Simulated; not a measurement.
Rows from a G0W0 calculation on ZnGeN2 (Pna2_1) (G0W0 on LDA, plane waves, PAW; PAW set soft_1; 4×2×4 mesh, 1000 empty bands, screening to 180 eV, plasmon pole, PAW set soft_1 files), in eV. Spin-orbit coupling is left out.

```csv
row,Σx,Σc,Vxc,Z
A,-25.98,3.38,-22.05,0.79
B,-25.90,3.27,-22.10,0.79
C,-11.86,-3.90,-16.43,0.82
D,-25.69,3.24,-21.93,0.79
E,-11.01,-4.65,-16.60,0.82
F,-9.55,-4.51,-14.83,0.83
```

Q: Which rows are filled states and which are empty ones, and how can one tell?

Filled: A, B and D. Empty: C, E and F. The sign of Σc tells: for a filled state bare exchange, which holds its interaction with itself, lies below Vxc (Σx − Vxc is -3.8 eV or lower here) and screening gives part back as a positive Σc. For an empty state Σx lies above Vxc (+4.6 eV or more) and the Coulomb hole leaves Σc negative.

Measured cost of this study's runs, whether or not they are used above (ZnGeN2, 16 atoms), all on 1 × NVIDIA H100 80GB HBM3 (shared by up to 6 runs) with 3 threads of AMD EPYC 7R13 (Zen 3), shared host:

| run | level | k-mesh | cutoff | empty bands | screening cutoff | frequencies | runs | wall time |
| --- | --- | --- | --- | --- | --- | --- | --- | --- |
| SCF and bands | LDA | 4×4×4 | 420 eV | – | – | – | 1 | 19 s |
| G0W0 | LDA | 4×2×4 | 420 eV | 1000 | 180 eV | contour deformation | 1 | 3.5 min |
| SCF and bands | HSE06 | 4×2×4 | 420 eV | – | – | – | 1 | 86 s |
| SCF and bands | r2SCAN | 4×4×4 | 500 eV | – | – | – | 1 | 17 s |
| SCF and bands | LDA, spin-orbit | 4×4×4 | 420 eV | – | – | – | 1 | 19 s |
| G0W0 | LDA | 4×2×4 | 420 eV | 164 | 54 eV | contour deformation | 1 | 24 s |
| G0W0 | LDA | 4×2×4 | 420 eV | 465 | 108 eV | contour deformation | 1 | 42 s |
| G0W0 | LDA | 2×2×2 | 420 eV | 465 | 108 eV | contour deformation | 1 | 12 s |
| G0W0 | HSE06 | 4×2×4 | 420 eV | 1000 | 180 eV | contour deformation | 1 | 6.5 min |
| SCF and optical response | LDA | 4×4×4 | 420 eV | – | – | – | 1 | 2.2 min |
| dielectric response | LDA | 4×4×4 | 420 eV | – | – | – | 1 | 2.6 min |
| G0W0 | LDA | 4×2×4 | 420 eV | 1000 | 180 eV | plasmon pole | 1 | 3.7 min |
| G0W0 | LDA | 2×2×2 | 420 eV | 414 | 100 eV | contour deformation | 2 | 41 to 43 s each |
| G0W0 | LDA | 4×2×4 | 870 eV | 1483 | 234 eV | contour deformation | 1 | 11 min |

[Paths, hosts, dates, memory and timing lines, banners, echoed tables and standing remarks are left out of the program output.]

[Logs are printed without paths, hosts, clocks, repeated set-up lines and the standing remarks that a program may print on its own settings, such as how far it seeks lower states.]

[Runs of the session that timed out or met a known fault of the program may be left out.]

[Cells called generated may have been cut or substituted from an entry of the Crystallography Open Database or the Materials Project.]

[Hosts, paths, dates, database ids (printed as entryN), source tags and the programs' standing remarks are cut or masked in the printed files.]
